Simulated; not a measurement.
# CrSe2 (model structure): what the settings do to the optical spectrum, part 2 of 2

Aim: to see which settings the spectrum of CrSe2 (model structure) depends on, and what each costs. The structure is a model built here, which may or may not match a known phase.

DFT, PBE, plane-wave PAW, default files, scalar-relativistic, independent-particle optical response without local fields.

So far. Step 4 (Line width, 0.3 eV): The strongest peak, at 1.77 eV before, now lies at 9.87 eV, at about the same cost. Step 6 (Spin-orbit coupling): The strongest peak goes from 1.77 to 1.78 eV, at 6.9 times the base run's time.

## (7) Functional PBEsol

The cell stays as it is, so only the potential changes with the functional.

This step: DFT, PBEsol, plane-wave PAW, default files, scalar-relativistic, independent-particle optical response without local fields.

File input.yaml:

```yaml
crystal:
  lattice:
    - [3.4491247183, 2.8e-09, 0.0]
    - [-1.7245623615, 2.9870296254, 0.0]
    - [0.0, 0.0, 17.99]
  atoms:
    - { symbol: Se, position: [0.0, 0.0, 0.4168819477] }
    - { symbol: Se, position: [0.6666666667, 0.3333333333, 0.5831180523] }
    - { symbol: Cr, position: [0.3333333333, 0.6666666667, 0.5], spin: 3.0 }
magnetization:
  spin_polarized: true
kpoints:
  mp_grid: { grid: [12, 12, 1] }
scf:
  occupations: { method: fermi_dirac, width: 0.05 }
hamiltonian:
  xc: pbesol
  pseudopotentials: { kind: paw }
output:
  optics:
    e_range: [0, 12]
    de: 0.05
    sigma: 0.1
    drude_damping: 0.05
    nscf_kmesh: { grid: [21, 21, 1] }
    bands: { spectra_wanted_up_to: 12 }
```

The run is started by

```bash
$ dft run input.yaml --threads 4 --pin off --max-ram 8192MiB --backend cpu --events-out ev --progress --plain --runs-dir out
```

Numbers of over 12 decimals in the logs are rounded to 6 here.

Output:

```text
[...]
Crystal: 3 atoms, lattice volume = 185.344 Å³
Basis set: ecut = 420 eV, 3577 PW (Γ)
Bands: 30, of which v1, the nominal top of the filled ones, is band 23 counted from 1 (22 counted from 0)
[...]
k-points: 19 of 144
[...]
SCF 1 converged in 12 iterations: F = -14198.742413 eV  dr2 = 4.82e-14
[...]
SCF converged after 12 iterations
Magnetization: 2.1276 μB (24.0638 up, 21.9362 down)
[...]
Free energy (F): -14198.742413 eV
[...]
Fermi energy:    -0.451250 eV
[...]
(head of the table of spectra)
# intraband_term = drude
# n_periodic_directions = 2
[...]
# eps1_interband_at_0_completed(xx yy zz) = 26.422596 26.422596 3.721498
# k_sum = mesh_cells
# eps2_relative_error = 0.0042
# drude_weight_relative_error = 0.0060
# eps1_interband_at_0_relative_error = 0.0161
# f_sum_interband_n_eff(xx yy zz) = 17.554774 17.554774 18.049468
# f_sum_interband_n_eff_momentum_only(xx yy zz) = 14.992561 14.992561 15.206583
# fermi_ev = -0.446254
# fermi_mp_grid = 21 21 1
# fermi_mp_shift = 0 0 0
# occupation_method = fermi_dirac
# smearing_width_ev = 5e-2
# drude_damping_ev = 5e-2
[...]
# drude_plasma_energy_ev(xx yy zz) = 1.750792 1.750792 0.000000
# f_sum_intraband_n_eff(xx yy zz) = 0.412035 0.412035 0.000000
# f_sum_n_eff(xx yy zz) = 17.966809 17.966809 18.049468 of n_electrons = 46.000000
```

It took 22 s on 4 threads of AMD EPYC 9R45, shared host; peak memory 2.1 GiB; 84 s of CPU time.

Numbers from this step:

| Property | Result |
| --- | --- |
| magnetization | 2.128 μB |
| absolute magnetization | 3.044 μB |
| site moments | -0.1593, -0.1593, 2.335 μB |
| strongest absorbance peak | 1.693 eV |
| peak absorbance | 16.66 % |
| bands summed | 56 |
| spectra valid up to | 17.58 eV |
| program's estimate of the k-sum error in Im epsilon | 0.42 % |
| electrons in the f-sum | 17.97 |

The absorbance of the free sheet has structure finer than the step of the table below, so its rows give means over 0.5 eV, whole bins alone (the curve runs from 0.3 to 12 eV). Peaks (eV: height): base run 1.75: 16.2, 2.70: 10.2, 3.55: 14.2, 6.50: 6.55, 10.00: 15.2; functional PBEsol 1.70: 16.6, 3.55: 14.0, 6.45: 6.49, 9.95: 15.0.

The runs together. The absorbance of the free sheet by photon energy; means over each step:

```csv
photon energy (eV),base run (%),functional PBEsol (%)
1.0,2.41,2.64
1.5,8.68,10.6
2.0,11.5,10.2
2.5,9.15,9.28
3.0,9.12,9.42
3.5,12.2,12.2
4.0,11.1,10.8
4.5,8.72,8.60
5.0,7.82,7.92
5.5,5.37,5.70
6.0,5.15,5.04
6.5,5.53,5.79
7.0,4.72,4.84
7.5,7.15,7.51
8.0,7.40,7.94
8.5,10.1,10.6
9.0,12.2,12.5
9.5,13.8,13.8
10.0,14.4,14.2
10.5,12.0,11.5
11.0,10.3,10.2
11.5,9.71,9.51
```

The strongest peak goes from 1.77 to 1.69 eV, at about the same cost.

## (8) Biaxial strain, x -4.0 %, y -4.0 %

Deforming the cell changes overlaps and with them gaps and oscillator strengths.

This step: DFT, PBE, plane-wave PAW, default files, scalar-relativistic, independent-particle optical response without local fields.

input.yaml, as its differences from that of step 7:

```diff
@@ -2,4 +2,4 @@
   lattice:
-    - [3.4491247183, 2.8e-09, 0.0]
-    - [-1.7245623615, 2.9870296254, 0.0]
+    - [3.3111597295, 2.7e-09, 0.0]
+    - [-1.6555798671, 2.8675484404, 0.0]
     - [0.0, 0.0, 17.99]
@@ -16,3 +16,3 @@
 hamiltonian:
-  xc: pbesol
+  xc: pbe
   pseudopotentials: { kind: paw }
```

Output:

```text
[...]
Crystal: 3 atoms, lattice volume = 170.813 Å³
Basis set: ecut = 420 eV, 3397 PW (Γ)
Bands: 30, of which v1, the nominal top of the filled ones, is band 23 counted from 1 (22 counted from 0)
[...]
k-points: 19 of 144
[...]
SCF 1 converged in 14 iterations: F = -14317.108780 eV  dr2 = 9.51e-14
[...]
SCF converged after 14 iterations
Magnetization: 2.1327 μB (24.0664 up, 21.9336 down)
[...]
Free energy (F): -14317.108780 eV
[...]
Fermi energy:    0.271175 eV
[...]
(head of the table of spectra)
# intraband_term = drude
# n_periodic_directions = 2
[...]
# eps1_interband_at_0_completed(xx yy zz) = 35.121323 35.121323 3.785335
# k_sum = mesh_cells
# eps2_relative_error = 0.0071
# drude_weight_relative_error = 0.0067
# eps1_interband_at_0_relative_error = 0.0196
# f_sum_interband_n_eff(xx yy zz) = 17.690487 17.690487 18.166112
# f_sum_interband_n_eff_momentum_only(xx yy zz) = 14.990408 14.990408 15.211030
# fermi_ev = 0.278324
# fermi_mp_grid = 21 21 1
# fermi_mp_shift = 0 0 0
# occupation_method = fermi_dirac
# smearing_width_ev = 5e-2
# drude_damping_ev = 5e-2
[...]
# drude_plasma_energy_ev(xx yy zz) = 1.800618 1.800618 0.000000
# f_sum_intraband_n_eff(xx yy zz) = 0.401652 0.401652 0.000000
# f_sum_n_eff(xx yy zz) = 18.092139 18.092139 18.166112 of n_electrons = 46.000000
```

It took 24 s on 4 threads; peak memory 2 GiB.

Read-outs, printed or worked out from the files:

| Property | Result |
| --- | --- |
| magnetization | 2.133 μB |
| absolute magnetization | 2.815 μB |
| site moments | -0.1176, -0.1176, 2.207 μB |
| strongest absorbance peak | 10.14 eV |
| peak absorbance | 16.12 % |
| bands summed | 55 |
| spectra valid up to | 17.85 eV |
| program's estimate of the k-sum error in Im epsilon | 0.71 % |
| electrons in the f-sum | 18.09 |

The atoms keep their fractional positions in the strained cell; they aren't relaxed.

The absorbance of the free sheet has structure finer than the step of the table below, so its rows give means over 0.5 eV, whole bins alone (the curve runs from 0.3 to 12 eV). Peaks (eV: height): base run 1.75: 16.2, 2.70: 10.2, 3.55: 14.2, 6.50: 6.55, 10.00: 15.2; biaxial strain, x -4.0 %, y -4.0 % 1.40: 14.9, 2.10: 10.9, 3.05: 14.4, 3.80: 14.8, 10.15: 16.1.

The runs together. Table of absorbance of the free sheet by photon energy; means over each step:

```
photon energy (eV)  base run (%)  biaxial strain, x -4.0 %, y -4.0 % (%)
               1.0          2.41                                    2.51
               1.5          8.68                                    11.3
               2.0          11.5                                    9.77
               2.5          9.15                                    8.10
               3.0          9.12                                    11.2
               3.5          12.2                                    10.6
               4.0          11.1                                    13.2
               4.5          8.72                                    10.5
               5.0          7.82                                    9.58
               5.5          5.37                                    8.34
               6.0          5.15                                    6.07
               6.5          5.53                                    5.63
               7.0          4.72                                    5.22
               7.5          7.15                                    6.57
               8.0          7.40                                    8.52
               8.5          10.1                                    10.4
               9.0          12.2                                    11.6
               9.5          13.8                                    13.0
              10.0          14.4                                    15.1
              10.5          12.0                                    14.8
              11.0          10.3                                    12.0
              11.5          9.71                                    9.93
```

The strongest peak, at 1.77 eV before, now lies at 10.1 eV, at about the same cost.

## (9) Cost and result

Missteps, static runs and runs along another axis are left out of this table.

Times are for 4 threads of AMD EPYC 9R45, shared host. The series side by side:

| no. | run | strongest absorbance peak (eV) | time | memory (GiB) |
| --- | --- | --- | --- | --- |
| 1 | spectrum | 1.766 | 21 s | 2.1 |
| 2 | line width, 0.3 eV | 9.868 | 20 s | 2.0 |
| 3 | spin-orbit coupling | 1.776 | 2.4 min | 3.0 |
| 4 | functional PBEsol | 1.693 | 22 s | 2.1 |
| 5 | biaxial strain, x -4.0 %, y -4.0 % | 10.14 | 24 s | 2.0 |

## (10) Results

```
strongest absorbance peak : 1.77 eV
peak absorbance           : 16.3 %
```

In the base run the highest peak of the absorbance, the carriers’ rise at the lowest energies apart, is 16.3 % of normally incident light, at 1.77 eV (E ∥ x, up to 12 eV). The carriers' damping of 0.05 eV is typed, not computed; it shapes the response at the lowest energies. The magnetic state comes from one start and need not be the lowest. In the base run the cell is 18.0 Å high, and the in-plane polarisability is (ε − 1) times that height over 4π; a run in another cell uses its own height. The Fermi-Dirac width of 0.05 eV acts as an electron temperature of 580 K in the carriers' term.

[Logs are printed without paths, hosts, clocks, repeated set-up lines and the standing remarks that a program may print on its own settings, such as how far it seeks lower states.]

[Hosts, paths, dates, database ids (printed as entryN), source tags and the programs' standing remarks are cut or masked in the printed files.]
